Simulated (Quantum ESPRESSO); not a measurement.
# Bilayer T-ZrS2: surface electronic structure, part 5 of 5

Aim: the bands that angle-resolved photoemission would see on bilayer T-ZrS2, and the vacuum level.

Quantum ESPRESSO 7.5; DFT, PBEsol, plane waves, ultrasoft GBRV pseudopotentials, scalar-relativistic (the session's first sound run).

So far, gap on the k-mesh (eV): step 2 (relaxing the atoms) 0.968; step 3 (self-consistent run) 0.976; step 6 (with spin–orbit coupling: self-consistent run) 0.924.

**8. With spin–orbit coupling**

Level of this step: DFT, PBEsol, plane waves, norm-conserving PseudoDojo pseudopotentials, with spin-orbit coupling (Quantum ESPRESSO).

The bands are solved at chosen points on the fixed potential.

The input, bands.in:

```
&control
  calculation = 'bands'
  prefix = 'pes'
  outdir = './tmp'
  pseudo_dir = './pp'
  verbosity = 'high'
/
&system
  ibrav = 0
  nat = 6
  ntyp = 2
  ecutwfc = 66.0
  ecutrho = 264.0
  occupations = 'smearing'
  nbnd = 66
  smearing = 'fd'
  degauss = 0.00147
  noncolin = .true.
  lspinorb = .true.
/
&electrons
  conv_thr = 3.6e-08
  mixing_beta = 0.3
  electron_maxstep = 120
  mixing_mode = 'local-TF'
  diago_full_acc = .true.
/
ATOMIC_SPECIES
S 32.0600 S.upf
Zr 91.2240 Zr.upf
CELL_PARAMETERS angstrom
 3.629999010 0.000000000 0.000000000
 -1.814999510 3.143669900 0.000000000
 0.000000000 0.000000000 23.765639840
ATOMIC_POSITIONS crystal
S 0.333333330 0.666666670 0.677352360
Zr 0.000000000 0.000000000 0.616735210
S 0.666666670 0.333333330 0.556102420
S 0.333333330 0.666666670 0.443897580
Zr 0.000000000 0.000000000 0.383264790
S 0.666666670 0.333333330 0.322647640
K_POINTS crystal
61
 0.33333333 0.33333333 0.00000000 1
 0.31666667 0.31666667 0.00000000 1
 0.30000000 0.30000000 0.00000000 1
 0.28333333 0.28333333 0.00000000 1
 0.26666667 0.26666667 0.00000000 1
 0.25000000 0.25000000 0.00000000 1
 ! [... 53 more points ...]
 0.34166667 0.31666667 0.00000000 1
 0.33333333 0.33333333 0.00000000 1
```

Launch:

```bash
> OMP_NUM_THREADS=1 mpirun -n 4 pw.x -nk 4 -in bands.in > bands.out
```

The program printed:

```text
[banner, memory and clock lines left out]
Program PWSCF v.7.5 starts

          URL

     Atomic positions and unit cell read from directory:
     ./tmp/pes.save/

     Message from routine setup:
     using ibrav=0 with symmetry is DISCOURAGED, use correct ibrav instead

     G-vector sticks info

     bravais-lattice index     =            0
     lattice parameter (alat)  =       6.8597  a.u.
     unit-cell volume          =    1830.1621 (a.u.)^3
     number of atoms/cell      =            6
     number of atomic types    =            2
     number of electrons       =        48.00
     number of Kohn-Sham states=           66
     kinetic-energy cutoff     =      66.0000  Ry
     charge density cutoff     =     264.0000  Ry
     Exchange-correlation= PBESOL
                           (   1   4  10   8   0   0   0)
     Non magnetic calculation with spin-orbit

     celldm(1)=   6.859704  celldm(2)=   0.000000  celldm(3)=   0.000000
     celldm(4)=   0.000000  celldm(5)=   0.000000  celldm(6)=   0.000000

     crystal axes: (cart. coord. in units of alat)
               a(1) = (   1.000000   0.000000   0.000000 )
               a(2) = (  -0.500000   0.866025   0.000000 )
               a(3) = (   0.000000   0.000000   6.547010 )

     reciprocal axes: (cart. coord. in units 2 pi/alat)
               b(1) = (  1.000000  0.577351 -0.000000 )
               b(2) = (  0.000000  1.154701  0.000000 )
               b(3) = (  0.000000 -0.000000  0.152741 )

     PseudoPot. # 1 for S  read from file:
     ./pp/S.upf
     Pseudo is Norm-conserving + core correction, Zval =  6.0
     Generated using ONCVPSP code by D. R. Hamann
     Using radial grid of 1146 points, 10 beta functions with:
                l(1) =   0
                l(2) =   0
                l(3) =   1
                l(4) =   1
                l(5) =   1
                l(6) =   1
                l(7) =   2
                l(8) =   2
                l(9) =   2
               l(10) =   2

     PseudoPot. # 2 for Zr read from file:
     ./pp/Zr.upf
     Pseudo is Norm-conserving + core correction, Zval = 12.0
     Generated using ONCVPSP code by D. R. Hamann
     Using radial grid of 1604 points, 10 beta functions with:
                l(1) =   0
                l(2) =   0
                l(3) =   1
                l(4) =   1
                l(5) =   1
                l(6) =   1
                l(7) =   2
                l(8) =   2
                l(9) =   2
               l(10) =   2

     atomic species   valence    mass     pseudopotential
     S                 6.00    32.06000     S ( 1.00)
     Zr               12.00    91.22400     Zr( 1.00)

     12 Sym. Ops., with inversion, found

                                    s                        frac. trans.

      isym =  1     identity

 cryst.   s( 1) = (     1          0          0      )
                  (     0          1          0      )
                  (     0          0          1      )

 cart.    s( 1) = (  1.0000000 -0.0000000  0.0000000 )
                  (  0.0000000  1.0000000  0.0000000 )
                  (  0.0000000  0.0000000  1.0000000 )

      isym =  2     180 deg rotation - cart. axis [1,0,0]

 cryst.   s( 2) = (     1          0          0      )
                  (    -1         -1          0      )
                  (     0          0         -1      )

 cart.    s( 2) = (  1.0000000  0.0000000  0.0000000 )
                  (  0.0000000 -1.0000000  0.0000000 )
                  (  0.0000000  0.0000000 -1.0000000 )

      isym =  3     120 deg rotation - cryst. axis [0,0,1]

 cryst.   s( 3) = (     0          1          0      )
                  (    -1         -1          0      )
                  (     0          0          1      )

 cart.    s( 3) = ( -0.5000000 -0.8660258  0.0000000 )
                  (  0.8660250 -0.5000000  0.0000000 )
                  (  0.0000000  0.0000000  1.0000000 )

      isym =  4     120 deg rotation - cryst. axis [0,0,-1]

 cryst.   s( 4) = (    -1         -1          0      )
                  (     1          0          0      )
                  (     0          0          1      )

 cart.    s( 4) = ( -0.5000000  0.8660258  0.0000000 )
                  ( -0.8660250 -0.5000000  0.0000000 )
                  (  0.0000000  0.0000000  1.0000000 )

      isym =  5     180 deg rotation - cryst. axis [0,1,0]

 cryst.   s( 5) = (    -1         -1          0      )
[...]
cart.    s( 5) = ( -0.5000000 -0.8660258  0.0000000 )
[...]
isym =  6     180 deg rotation - cryst. axis [1,1,0]

 cryst.   s( 6) = (     0          1          0      )
[...]
cart.    s( 6) = ( -0.5000000  0.8660258  0.0000000 )
[...]
isym =  7     inversion

 cryst.   s( 7) = (    -1          0          0      )
[...]
cart.    s( 7) = ( -1.0000000  0.0000000  0.0000000 )
[...]
isym =  8     inv. 180 deg rotation - cart. axis [1,0,0]

 cryst.   s( 8) = (    -1          0          0      )
[...]
cart.    s( 8) = ( -1.0000000 -0.0000000  0.0000000 )
[...]
isym =  9     inv. 120 deg rotation - cryst. axis [0,0,1]

 cryst.   s( 9) = (     0         -1          0      )
[...]
cart.    s( 9) = (  0.5000000  0.8660258  0.0000000 )
[...]
isym = 10     inv. 120 deg rotation - cryst. axis [0,0,-1]

 cryst.   s(10) = (     1          1          0      )
[...]
cart.    s(10) = (  0.5000000 -0.8660258  0.0000000 )
[...]
isym = 11     inv. 180 deg rotation - cryst. axis [0,1,0]

 cryst.   s(11) = (     1          1          0      )
                  (     0         -1          0      )
                  (     0          0          1      )

 cart.    s(11) = (  0.5000000  0.8660258  0.0000000 )
                  (  0.8660250 -0.5000000  0.0000000 )
                  (  0.0000000  0.0000000  1.0000000 )

      isym = 12     inv. 180 deg rotation - cryst. axis [1,1,0]

 cryst.   s(12) = (     0         -1          0      )
                  (    -1          0          0      )
                  (     0          0          1      )

 cart.    s(12) = (  0.5000000 -0.8660258  0.0000000 )
                  ( -0.8660250 -0.5000000  0.0000000 )
                  (  0.0000000  0.0000000  1.0000000 )

   Cartesian axes

     site n.     atom                  positions (alat units)
         1        S      tau(   1) = (  -0.0000000   0.5773500   4.4346327  )
         2        Zr     tau(   2) = (   0.0000000   0.0000000   4.0377716  )
         3        S      tau(   3) = (   0.5000000   0.2886750   3.6408081  )
[...]
k(    3) = (   0.3000000   0.5196155   0.0000000), wk =   0.0163934
        k(    4) = (   0.2833333   0.4907480   0.0000000), wk =   0.0163934
        k(    5) = (   0.2666667   0.4618804   0.0000000), wk =   0.0163934
        k(    6) = (   0.2500000   0.4330129   0.0000000), wk =   0.0163934
        k(    7) = (   0.2333333   0.4041454   0.0000000), wk =   0.0163934
        k(    8) = (   0.2166667   0.3752779   0.0000000), wk =   0.0163934
        k(    9) = (   0.2000000   0.3464103   0.0000000), wk =   0.0163934
        k(   10) = (   0.1833333   0.3175428   0.0000000), wk =   0.0163934
        k(   11) = (   0.1666667   0.2886753   0.0000000), wk =   0.0163934
        k(   12) = (   0.1500000   0.2598077   0.0000000), wk =   0.0163934
        k(   13) = (   0.1333333   0.2309402   0.0000000), wk =   0.0163934
        k(   14) = (   0.1166667   0.2020727   0.0000000), wk =   0.0163934
        k(   15) = (   0.1000000   0.1732052   0.0000000), wk =   0.0163934
        k(   16) = (   0.0833333   0.1443376   0.0000000), wk =   0.0163934
[...]
cryst. coord.
[...]
k(   54) = (   0.3916667   0.2166667   0.0000000), wk =   0.0163934
        k(   55) = (   0.3833333   0.2333333   0.0000000), wk =   0.0163934
        k(   56) = (   0.3750000   0.2500000   0.0000000), wk =   0.0163934
        k(   57) = (   0.3666667   0.2666667   0.0000000), wk =   0.0163934
        k(   58) = (   0.3583333   0.2833333   0.0000000), wk =   0.0163934
        k(   59) = (   0.3500000   0.3000000   0.0000000), wk =   0.0163934
        k(   60) = (   0.3416667   0.3166667   0.0000000), wk =   0.0163934
        k(   61) = (   0.3333333   0.3333333   0.0000000), wk =   0.0163934

     Dense  grid:   132659 G-vectors     FFT dimensions: (  36,  36, 240)

     Dynamical RAM for                 wfc:      33.38 MB

     Dynamical RAM for     wfc (w. buffer):      33.38 MB

     Dynamical RAM for           str. fact:       4.05 MB

     Dynamical RAM for           local pot:       0.00 MB

     Dynamical RAM for          nlocal pot:      51.58 MB

     Dynamical RAM for                qrad:       6.83 MB

     Dynamical RAM for          rho,v,vnew:      52.77 MB

     Dynamical RAM for           G-vectors:       8.60 MB

     Dynamical RAM for          h,s,v(r/c):       0.80 MB

     Dynamical RAM for          <psi|beta>:       0.41 MB

     Dynamical RAM for                 psi:      66.75 MB

     Dynamical RAM for                hpsi:      66.75 MB

     Dynamical RAM for      wfcinit/wfcrot:      50.17 MB

     The potential is recalculated from file :
     ./tmp/pes.save/charge-density

     Starting wfcs are   72 randomized atomic wfcs

     Band Structure Calculation
     Davidson diagonalization with overlap

     Computing kpt #:     1  of    16 on this pool

     Computing kpt #:     2  of    16 on this pool

     Computing kpt #:     3  of    16 on this pool

     Computing kpt #:     4  of    16 on this pool

     Computing kpt #:     5  of    16 on this pool

     Computing kpt #:     6  of    16 on this pool

     Computing kpt #:     7  of    16 on this pool

     Computing kpt #:     8  of    16 on this pool

     Computing kpt #:     9  of    16 on this pool

     Computing kpt #:    10  of    16 on this pool

     Computing kpt #:    11  of    16 on this pool

     Computing kpt #:    12  of    16 on this pool

     Computing kpt #:    13  of    16 on this pool

     Computing kpt #:    14  of    16 on this pool

     Computing kpt #:    15  of    16 on this pool

     Computing kpt #:    16  of    16 on this pool

     ethr =  7.50E-11,  avg # of iterations = 57.7

     End of band structure calculation

          k = 0.3333 0.5774 0.0000 ( 16605 PWs)   bands (ev):

   -48.3193 -48.3193 -48.3193 -48.3193 -27.6711 -27.6711 -27.6710 -27.6710
   -25.9705 -25.9705 -25.9701 -25.9701 -25.8861 -25.8861 -25.8859 -25.8859
   -11.0837 -11.0837 -11.0522 -11.0522 -10.9993 -10.9993 -10.9675 -10.9675
    -3.3230  -3.3230  -3.2957  -3.2957  -3.1603  -3.1603  -3.0667  -3.0667
    -3.0451  -3.0451  -2.7958  -2.7958  -1.6895  -1.6895  -1.6733  -1.6733
    -1.5769  -1.5769  -1.4651  -1.4651  -1.4611  -1.4611  -1.1035  -1.1035
     2.6345   2.6345   2.7250   2.7250   3.3310   3.3310   3.3952   3.3952
     3.5611   3.5611   3.6293   3.6293   5.5862   5.5862   5.6092   5.6092
     6.0194   6.0194

          k = 0.3167 0.5485 0.0000 ( 16599 PWs)   bands (ev):

   -48.3194 -48.3194 -48.3194 -48.3194 -27.6708 -27.6708 -27.6707 -27.6707
   -25.9706 -25.9706 -25.9702 -25.9702 -25.8850 -25.8850 -25.8848 -25.8848
   -11.1029 -11.1029 -11.0564 -11.0564 -10.9901 -10.9901 -10.9643 -10.9643
    -3.3674  -3.3674  -3.3339  -3.3339  -3.2032  -3.2032  -3.0681  -3.0681
    -2.9498  -2.9498  -2.7188  -2.7188  -1.7059  -1.7059  -1.6885  -1.6885
    -1.6535  -1.6535  -1.4465  -1.4465  -1.3883  -1.3883  -1.0908  -1.0908
     2.6266   2.6266   2.6980   2.6980   3.2681   3.2681   3.4881   3.4881
     3.5285   3.5285   3.6595   3.6595   5.4606   5.4606   5.7609   5.7609
     5.8374   5.8374

          k = 0.3000 0.5196 0.0000 ( 16627 PWs)   bands (ev):

[...]
5.9603   5.9603

          k = 0.2833 0.4907 0.0000 ( 16619 PWs)   bands (ev):

[...]
6.1597   6.1597

          k = 0.2667 0.4619 0.0000 ( 16629 PWs)   bands (ev):

[...]
6.3416   6.3416

          k = 0.2500 0.4330 0.0000 ( 16623 PWs)   bands (ev):

[...]
6.4049   6.4049

          k = 0.2333 0.4041 0.0000 ( 16613 PWs)   bands (ev):

[...]
6.2509   6.2509

          k = 0.2167 0.3753 0.0000 ( 16583 PWs)   bands (ev):

[...]
6.0423   6.0423

          k = 0.2000 0.3464 0.0000 ( 16589 PWs)   bands (ev):

[...]
5.8043   5.8043

          k = 0.1833 0.3175 0.0000 ( 16575 PWs)   bands (ev):

[...]
5.5618   5.5618

          k = 0.1667 0.2887 0.0000 ( 16543 PWs)   bands (ev):

[...]
5.3420   5.3420

          k = 0.1500 0.2598 0.0000 ( 16523 PWs)   bands (ev):

[...]
5.1861   5.1861

          k = 0.1333 0.2309 0.0000 ( 16545 PWs)   bands (ev):

[...]
5.1863   5.1863

          k = 0.1167 0.2021 0.0000 ( 16523 PWs)   bands (ev):

[...]
5.2022   5.2022

          k = 0.1000 0.1732 0.0000 ( 16521 PWs)   bands (ev):

[...]
5.2658   5.2658

          k = 0.0833 0.1443 0.0000 ( 16523 PWs)   bands (ev):

[...]
5.3357   5.3357

[...]
k = 0.4417 0.3897 0.0000 ( 16570 PWs)   bands (ev):

[...]
6.4220   6.4220

          k = 0.4333 0.4041 0.0000 ( 16589 PWs)   bands (ev):

[...]
6.4079   6.4079

          k = 0.4250 0.4186 0.0000 ( 16593 PWs)   bands (ev):

[...]
6.3777   6.3777

          k = 0.4167 0.4330 0.0000 ( 16593 PWs)   bands (ev):

[...]
6.3349   6.3349

          k = 0.4083 0.4474 0.0000 ( 16591 PWs)   bands (ev):

[...]
6.2819   6.2819

          k = 0.4000 0.4619 0.0000 ( 16597 PWs)   bands (ev):

[...]
6.2205   6.2205

          k = 0.3917 0.4763 0.0000 ( 16591 PWs)   bands (ev):

[...]
6.1521   6.1521

          k = 0.3833 0.4907 0.0000 ( 16595 PWs)   bands (ev):

   -48.3200 -48.3200 -48.3200 -48.3200 -27.6692 -27.6692 -27.6691 -27.6691
   -25.9740 -25.9740 -25.9737 -25.9737 -25.8752 -25.8752 -25.8750 -25.8750
   -11.2014 -11.2014 -11.1335 -11.1335 -10.9357 -10.9357 -10.9023 -10.9023
    -3.6434  -3.6434  -3.6245  -3.6245  -3.1785  -3.1785  -3.0367  -3.0367
    -2.4955  -2.4955  -2.3192  -2.3192  -1.8566  -1.8566  -1.7736  -1.7736
    -1.7308  -1.7308  -1.5337  -1.5337  -1.0638  -1.0638  -1.0508  -1.0508
     2.3840   2.3840   2.4727   2.4727   3.4711   3.4711   3.5637   3.5637
     3.6225   3.6225   3.6862   3.6862   5.3942   5.3942   5.5208   5.5208
     6.0782   6.0782

[... further rows ...]
```

The job ended after 8 min (4 MPI ranks of Intel Xeon Platinum 8559C (Emerald Rapids), shared host; 32 min of CPU time).

This step gave:

```
gap on the path              : 0.9243 eV
least direct gap on the path : 1.524 eV
valence top on path          : 1.00e-4 eV
```

Electronic bands along the path, in eV, zero at the valence-band maximum; v1 is the highest filled band, c1 the lowest empty one:

| point | v4 | v3 | v2 | v1 | c1 | c2 | c3 | c4 |
| --- | --- | --- | --- | --- | --- | --- | --- | --- |
| K | -1.84 | -1.84 | -1.48 | -1.48 | 2.25 | 2.25 | 2.35 | 2.35 |
| halfway | -0.66 | -0.66 | -0.57 | -0.57 | 1.90 | 1.90 | 2.02 | 2.02 |
| Γ | -0.08 | -0.08 | 0.00 | 0.00 | 1.52 | 1.52 | 1.53 | 1.53 |
| halfway | -0.77 | -0.77 | -0.35 | -0.35 | 1.33 | 1.33 | 1.37 | 1.37 |
| M | -0.98 | -0.98 | -0.86 | -0.86 | 0.92 | 0.92 | 1.02 | 1.02 |
| halfway | -1.47 | -1.47 | -1.17 | -1.17 | 1.62 | 1.62 | 1.78 | 1.78 |
| K | -1.84 | -1.84 | -1.48 | -1.48 | 2.25 | 2.25 | 2.35 | 2.35 |

On this path the gap is indirect, 0.92 eV, with the valence top at Γ and the conduction bottom at M. The least direct gap is 1.52 eV.

**9. Summary of results**

```
ionisation potential          : 6.36 eV
electron affinity (Kohn–Sham) : 5.38 eV
```

The valence top of bilayer T-ZrS2 lies 6.36 eV below the vacuum and the lowest empty level 5.38 eV without spin–orbit coupling (6.31 and 5.38 eV with it). The gap on the path is indirect, from Γ to M; with spin–orbit coupling it is indirect, from Γ to M, 0.92 eV. The in-plane lattice is the parent's, not this functional's own, and band edges are sensitive to such strain. The affinity uses the Kohn–Sham gap, which is too small, so the true affinity is lower and the true ionisation potential usually higher.

[Logs are printed without paths, hosts, clocks, repeated set-up lines and the standing remarks that a program may print on its own settings, such as how far it seeks lower states.]

[Hosts, paths, dates, database ids (printed as entryN), source tags and the programs' standing remarks are cut or masked in the printed files.]

[Maps of the electrostatic potential energy from the unnamed code leave out the sawtooth potential of an applied field or a dipole correction, so their vacuum need not be flat; work functions include it.]
